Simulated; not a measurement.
**Al (Fm-3m): Migdal–Eliashberg transition temperature**

What Tc do the phonons of Al (Fm-3m) give, and how does it depend on μ*? The cell shown first is a relaxed one, from steps not shown here.

Main program and level: unnamed code; DFT PBE, scalar-relativistic, plane waves, PAW; PAW set soft_1.

**Measured values to reproduce.**

“Electronic transport properties of topological insulator films and low dimensional superconductors” (2013, arxiv:1310.7405) quotes from earlier work for Al (bulk Al, determined independently): superconducting transition temperature (bulk Tc) 1.2 K.

## (1) The cell after earlier relaxation steps

The structure is cubic, space group Fm-3m (No. 225). Conventional cell: a = 4.044 Å, b = 4.044 Å, c = 4.044 Å, α = 90.00°, β = 90.00°, γ = 90.00°. Nearest to Al lie 12 Al at 2.86 Å.

## (2) Coupling and resistivity: q 6×6×6, k 18×18×18, scattering 24×24×24

The run that gives the couplings also evaluates McMillan's and Allen and Dynes's formulas and, where asked, the Eliashberg equations, over a range of μ*.

Input file input.yaml:

```yaml
crystal:
  lattice:
    - [0.0, 2.0218963039, 2.0218963039]
    - [2.0218963039, 0.0, 2.0218963039]
    - [2.0218963039, 2.0218963039, 0.0]
  atoms:
    - { symbol: Al, position: [0.0, 0.0, 0.0] }
kpoints:
  mp_grid: { grid: [18, 18, 18] }
hamiltonian:
  xc: pbe
  pseudopotentials: { kind: paw, paw: { folder: soft_1 } }
scf:
  occupations: { method: methfessel_paxton, width: 0.2 }
output:
  eigenvalues: true
phonons:
  method: dfpt
  qmesh: [6, 6, 6]
  temperatures: { t_max: 1000, t_step: 50 }
  qpath:
    path:
      - [[0.0, 0.0, 0.0], [0.5, 0.0, 0.5], [0.625, 0.25, 0.625]]
      - [[0.375, 0.375, 0.75], [0.0, 0.0, 0.0], [0.5, 0.5, 0.5], [0.5, 0.25, 0.75], [0.5, 0.0, 0.5]]
    npoints: 6
  electrical_resistivity:
    mesh: [24, 24, 24]
    temperatures: [20.0, 50.0, 80.0, 100.0, 150.0, 200.0, 273.0, 300.0, 400.0, 500.0, 600.0, 800.0]
  superconductivity: { mesh: [24, 24, 24] }
```

Run with:

```sh
$ dft run input.yaml --threads 16 --pin off --max-ram 92160MiB --backend cuda --events-out ev --progress --plain --runs-dir out --max-vram 78GiB
```

Numbers of over 12 decimals in the logs are rounded to 6 here.

The program printed:

```text
Engine: dft, aarch64-unknown-linux-gnu
Pseudopotentials: kind: paw
Pseudopotential: Al, paw, valence charge 3, recommended cutoff 420 eV (normal), soft_1/Al.paw
Functional definition: PBE
  parameter kappa = 0.804
  parameter beta = 0.066725
  exchange = pbe_x(kappa = kappa, mu = beta*pi^2/3)
  correlation = pbe_c(beta = beta)
[...]
Crystal: 1 atoms, lattice volume = 16.531 Å³
Basis set: ecut = 420 eV, 331 PW (Γ), exchange–correlation on 40×40×40 points (8 copies of the dense FFT grid, shifted against one another)
Bands: 6, of which v1, the nominal top of the filled ones, is band 2 counted from 1 (1 counted from 0)
Symmetry: 48 space group operations
k-points: 195 of 5832
Non-local potential: Al, projectors of the file, l = 0: 2, l = 1: 2, l = 2: 1
PAW form: soft (Blöchl's): semilocal exchange-correlation on the pseudo side does not see the compensation charge
PAW one-centre angular grid: Al, 110 points (default); XC on 64 Gauss nodes
Initial density: superposition of atomic densities (chi_scale 0.1, normalization cell)
Initial wavefunctions: pseudopotential atomic-orbital guess
[...]
Functional: x = pbe(κ = 0.804, μ = 0.219515), c = pbe(β = 0.066725)
SCF iter   1: F=—  HF=-537.534464 eV  |F-HF|=—  |Δ(HF+E_count)|=         —  Δρ=2.26e-2  dr2=8.98e-2  ethr=3.10e-3  ⟨swp⟩=4.0  Hψ=9688  notcnv=0
preconditioner: auto → none  [metal: Δε(μ)=0.018 eV  Ē_g=13.196 eV  σ=0.200 eV  W_gap=0.08  n_scr=0 (ndim 8)  ℏωp=15.8 eV  f_vac=0.000  D(μ)=0.51/eV (n_scr^D=0)]
SCF iter   2: F=—  HF=-537.512071 eV  |F-HF|=—  |Δ(HF+E_count)|=   2.24e-2  S|Δr|=    0.00e0  Δρ=1.10e-2  dr2=2.10e-2  ethr=2.99e-3  ⟨swp⟩=1.2  Hψ=2771  notcnv=0
[...]
SCF iter   6: F=-537.501004 eV  HF=-537.501004 eV  |F-HF|=4.55e-13  |Δ(HF+E_count)|=  1.18e-10  S|Δr|=    0.00e0  Δρ=8.56e-8  dr2=4.72e-13  ethr=1.00e-12  ⟨swp⟩=5.7  Hψ=6402  notcnv=0
SCF 1 converged in 6 iterations: F = -537.501004 eV  dr2 = 4.72e-13
  greatest PAW one-centre occupation: 0.446 electrons in one spin orbital (limit 2), on the Al atom at site 0 (counted from 0), in its partial waves of l = 0
[...]
NSCF: frozen V_eff on 195 k-points, pencils in batches of 32, up to order 24
[...]
NSCF: frozen V_eff on 195 k-points
[...]
DFPT response loops at q = (0, 0, 0) (fractional): preconditioner auto → Kerker (q_TF=auto, 2.053 Å⁻¹) (partly filled bands, converged f_vac=0.000); β = 1.00, the filter's whole step (`scf.mixing.beta` (0.50) is not read by the response loops under this deck's `scf.mixing.preconditioner`; to damp them name `kerker` or `kerker_dos`, under which they read `scf.mixing.beta`, and type it under 1.00, their step now; both keys bind the ground state too); Anderson in place of MSR1; while a model of the screening serves, it and β = 1 on shorter waves in the place of filter and β
[...]
NSCF: frozen V_eff on 195 k-points
[...]
DFPT response loops at q = (0, 0, 0.166667) (fractional): mixed as the last ones told, above
[...]
DFPT response loops at q = (0, 0, 0.333333) (fractional): mixed as the last ones told, above
[...]
DFPT response loops at q = (0, 0, -0.5) (fractional): mixed as the last ones told, above
[...]
DFPT response loops at q = (0, 0.166667, 0.166667) (fractional): mixed as the last ones told, above
[...]
DFPT response loops at q = (0, 0.166667, 0.333333) (fractional): mixed as the last ones told, above
[...]
DFPT response loops at q = (0, 0.166667, -0.5) (fractional): mixed as the last ones told, above
[...]
DFPT response loops at q = (0, 0.166667, -0.333333) (fractional): mixed as the last ones told, above
[...]
DFPT response loops at q = (0, 0.166667, -0.166667) (fractional): mixed as the last ones told, above
[...]
DFPT response loops at q = (0, 0.333333, 0.333333) (fractional): mixed as the last ones told, above
[...]
DFPT response loops at q = (0, 0.333333, -0.5) (fractional): mixed as the last ones told, above
[...]
DFPT response loops at q = (0, 0.333333, -0.333333) (fractional): mixed as the last ones told, above
[...]
DFPT response loops at q = (0, -0.5, -0.5) (fractional): mixed as the last ones told, above
[...]
SCF 2 converged in 6 iterations: F = -537.501004 eV  dr2 = 4.68e-13
[...]
SCF converged after 6 iterations
[...]
Hall coefficient in a weak field at 50 K (a third of the trace): -3.460e-11 m³/C (as a tensor it moves by 7.7 % between the two finest meshes); by each state's relaxation time: -4.194e-11 m³/C; by a constant relaxation time: -1.900e-11 m³/C
  mean free path at 80 K (of a tensor a third of its trace): 257 nm by what each carries, 205 by the Fermi surface alone
  Hall coefficient in a weak field at 80 K (a third of the trace): -2.905e-11 m³/C (as a tensor it moves by 2.5 % between the two finest meshes); by each state's relaxation time: -3.519e-11 m³/C; by a constant relaxation time: -1.899e-11 m³/C
  mean free path at 100 K (of a tensor a third of its trace): 135 nm by what each carries, 115 by the Fermi surface alone
  Hall coefficient in a weak field at 100 K (a third of the trace): -2.942e-11 m³/C (as a tensor it moves by 1.8 % between the two finest meshes); by each state's relaxation time: -3.586e-11 m³/C; by a constant relaxation time: -1.895e-11 m³/C
  mean free path at 150 K (of a tensor a third of its trace): 56.7 nm by what each carries, 51.8 by the Fermi surface alone
  Hall coefficient in a weak field at 150 K (a third of the trace): -3.084e-11 m³/C (as a tensor it moves by 1.5 % between the two finest meshes); by each state's relaxation time: -3.736e-11 m³/C; by a constant relaxation time: -1.886e-11 m³/C
  mean free path at 200 K (of a tensor a third of its trace): 35.8 nm by what each carries, 33.4 by the Fermi surface alone
  Hall coefficient in a weak field at 200 K (a third of the trace): -3.154e-11 m³/C (as a tensor it moves by 1.5 % between the two finest meshes); by each state's relaxation time: -3.786e-11 m³/C; by a constant relaxation time: -1.876e-11 m³/C
  mean free path at 273 K (of a tensor a third of its trace): 23.6 nm by what each carries, 22.3 by the Fermi surface alone
  Hall coefficient in a weak field at 273 K (a third of the trace): -3.191e-11 m³/C (as a tensor it moves by 1.5 % between the two finest meshes); by each state's relaxation time: -3.805e-11 m³/C; by a constant relaxation time: -1.861e-11 m³/C
  mean free path at 300 K (of a tensor a third of its trace): 21.1 nm by what each carries, 19.9 by the Fermi surface alone
  Hall coefficient in a weak field at 300 K (a third of the trace): -3.195e-11 m³/C (as a tensor it moves by 1.5 % between the two finest meshes); by each state's relaxation time: -3.807e-11 m³/C; by a constant relaxation time: -1.855e-11 m³/C
  mean free path at 400 K (of a tensor a third of its trace): 15.1 nm by what each carries, 14.4 by the Fermi surface alone
  Hall coefficient in a weak field at 400 K (a third of the trace): -3.192e-11 m³/C (as a tensor it moves by 1.7 % between the two finest meshes); by each state's relaxation time: -3.797e-11 m³/C; by a constant relaxation time: -1.832e-11 m³/C
  mean free path at 500 K (of a tensor a third of its trace): 11.9 nm by what each carries, 11.3 by the Fermi surface alone
  Hall coefficient in a weak field at 500 K (a third of the trace): -3.174e-11 m³/C (as a tensor it moves by 1.6 % between the two finest meshes); by each state's relaxation time: -3.773e-11 m³/C; by a constant relaxation time: -1.808e-11 m³/C
  mean free path at 600 K (of a tensor a third of its trace): 9.79 nm by what each carries, 9.32 by the Fermi surface alone
  Hall coefficient in a weak field at 600 K (a third of the trace): -3.149e-11 m³/C (as a tensor it moves by 1.6 % between the two finest meshes); by each state's relaxation time: -3.744e-11 m³/C; by a constant relaxation time: -1.785e-11 m³/C
  mean free path at 800 K (of a tensor a third of its trace): 7.28 nm by what each carries, 6.93 by the Fermi surface alone
  Hall coefficient in a weak field at 800 K (a third of the trace): -3.091e-11 m³/C (as a tensor it moves by 1.5 % between the two finest meshes); by each state's relaxation time: -3.676e-11 m³/C; by a constant relaxation time: -1.740e-11 m³/C
  the resistivity times a path that all electrons share, by the Fermi surface of the deck's mesh alone (a third of the trace): 4.997e-16 Ω·m²
  not converged in the mesh (λ; λ_tr; the resistivity at 20 K by 17.46 %; the resistivity at 50 K by 10.43 %; the resistivity at 80 K by 9.06 %; the resistivity at 100 K by 8.55 %; the resistivity at 150 K by 7.94 %; the resistivity at 200 K by 7.70 %; the resistivity at 273 K by 7.54 %; the resistivity at 300 K by 7.49 %; the resistivity at 400 K by 7.32 %; the resistivity at 500 K by 7.05 %; the resistivity at 600  [...]
  vibrations of 216 cells: unjudged by the run; compare a larger repeat
  the changes of the potential over all sites missed a rigid shift's by 0.00 % (the site terms' by 0.00 %)
  at the force constants' own smearing the fine mesh and the k-points of their solves give squared frequencies that differ by 9.5 % of the larger at the most, at (0, 0.1667, 0.1667)
--- Superconductivity: potentials and phonons of a 6×6×6 supercell ---
           mesh         λ    ħω_log (meV)  μ* declared at (meV)
       24×24×24    0.4395          24.217               27.627
       12×12×12    0.3947          24.878               27.955
          6×6×6    0.3792          25.977               28.346
  λ by the species' shares of the modes' patterns: Al 0.4395
  with the Fermi level up to 39.3 meV (the hardest mode) off, states and modes as they are: density of states 0.2015 to 0.2057 /eV of one spin and cell, λ 0.4364 to 0.4440
  transition temperature on the deck's mesh (K), isotropic and anisotropic, restricted to the Fermi surface (FSR) and over the full bandwidth (FBW), and the last with the density of states resolved in a narrower window:
        μ*   McMillan   Allen–Dynes      iso. FSR      iso. FBW    aniso. FSR    aniso. FBW  narrow window
      0.08      2.782         2.836         2.601         2.601         2.727         2.726          2.727
      0.10      1.938         1.972         1.753         1.753         1.863         1.862          1.862
      0.12      1.267         1.287         1.108         1.108         1.200         1.200          1.200
      0.13      0.994         1.009         0.856         0.857         0.939         0.938          0.938
      0.14      0.762         0.773         0.647         0.647         0.719         0.719          0.719
      0.16      0.411         0.416         0.341         0.341         0.393         0.394          0.394
      0.20      0.072         0.073    none_found    none_found    none_found    none_found     none_found
  none_found: no transition down to 0.1 K
  isotope coefficients −∂ln Tc/∂ln M under μ* = 0.13, the force constants as they are, of the isotropic transitions restricted to the Fermi surface and over the full bandwidth: Al 0.273 and 0.273
  gaps at the Fermi level over the full bandwidth under μ* = 0.1, 0.466 K: 0.206 to 0.353 meV
  gaps at the Fermi level over the full bandwidth under μ* = 0.13, 0.235 K: 0.099 to 0.184 meV
  gaps at the Fermi level over the full bandwidth under μ* = 0.16, 0.098 K: 0.039 to 0.080 meV
  not converged in the mesh (λ, the transition temperature): between neighbouring meshes, the two finest first, λ moves by 10.20 % and 3.91 % and the anisotropic transition temperature over the full bandwidth at μ* = 0.13 by 50.64 % and 14.84 %; converged means that the two finest part by at most 2.00 % and 5.00 %
  vibrations of 216 cells: unjudged by the run; compare a larger repeat
  the changes of the potential over all sites missed a rigid shift's by 0.00 % (the site terms' by 0.00 %)
  at the force constants' own smearing the fine mesh and the k-points of their solves give squared frequencies that differ by 9.5 % of the larger at the most, at (0, 0.1667, 0.1667)
```

The job ended after 45 s (1 × NVIDIA GB200 with 16 threads of Arm Neoverse V2, shared host; peak memory 3.6 GiB).

In the SCF lines HF is the Harris–Foulkes energy and dr2 the Hartree energy of the density residual, in eV; the loop may stop once dr2 is under the threshold and the program's other checks hold. Hψ counts applications of the Hamiltonian.

This step gave:

* volume per atom: 16.53 Å³/atom
* metallic on mesh: yes
* gap on the k-mesh: 0 eV
* zero-point energy: 0.03795 eV/cell
* share of imaginary modes in the plain interpolation between solved wavevectors: 0
* highest frequency, solved or plainly interpolated: 316 cm⁻¹
* Debye temperature (second moment): 396 K
* resistivity at 300 K: 2.507 μΩ cm
* coupling constant λ: 0.4395
* density of states at the Fermi level: 0.2033 states/eV a spin and cell
* log mean phonon energy ħω_log: 24.22 meV
* transport coupling constant λ_tr: 0.3595, 0.3595, 0.3595 (xx, yy, zz)
* Drude plasma energy: 12.54, 12.54, 12.54 eV (xx, yy, zz)
* resistivity times mean free path: 4.997, 4.997, 4.997 × 10⁻¹⁶ Ω m² (xx, yy, zz)
* second-moment phonon energy ħω₂: 27.63 meV
* coupling λ by branch: 0.0978, 0.131, 0.211 (branches by rank of frequency)

An empty cell: under 1 mK by a formula, or no transition down to the floor of the Eliashberg search. Transition temperatures:

```
  μ*  McMillan Tc (K)  Allen–Dynes Tc (K)  isotropic Fermi-surface Tc (K)  isotropic full bandwidth Tc (K)  anisotropic Fermi-surface Tc (K)  anisotropic full bandwidth Tc (K)  anisotropic narrow window Tc (K)
0.08             2.78                2.84                             2.6                              2.6                              2.73                               2.73                              2.73
 0.1             1.94                1.97                            1.75                             1.75                              1.86                               1.86                              1.86
0.12             1.27                1.29                            1.11                             1.11                               1.2                                1.2                               1.2
0.13            0.994                1.01                           0.856                            0.857                             0.939                              0.938                             0.938
0.14            0.762               0.773                           0.647                            0.647                             0.719                              0.719                             0.719
0.16            0.411               0.416                           0.341                            0.341                             0.393                              0.394                             0.394
 0.2           0.0717              0.0725                               -                                -                                 -                                  -                                 -
```

(Part 1 of 2 ends here.)

[Logs are printed without paths, hosts, clocks, repeated set-up lines and the standing remarks that a program may print on its own settings, such as how far it seeks lower states.]

[Hosts, paths, dates, database ids (printed as entryN), source tags and the programs' standing remarks are cut or masked in the printed files.]
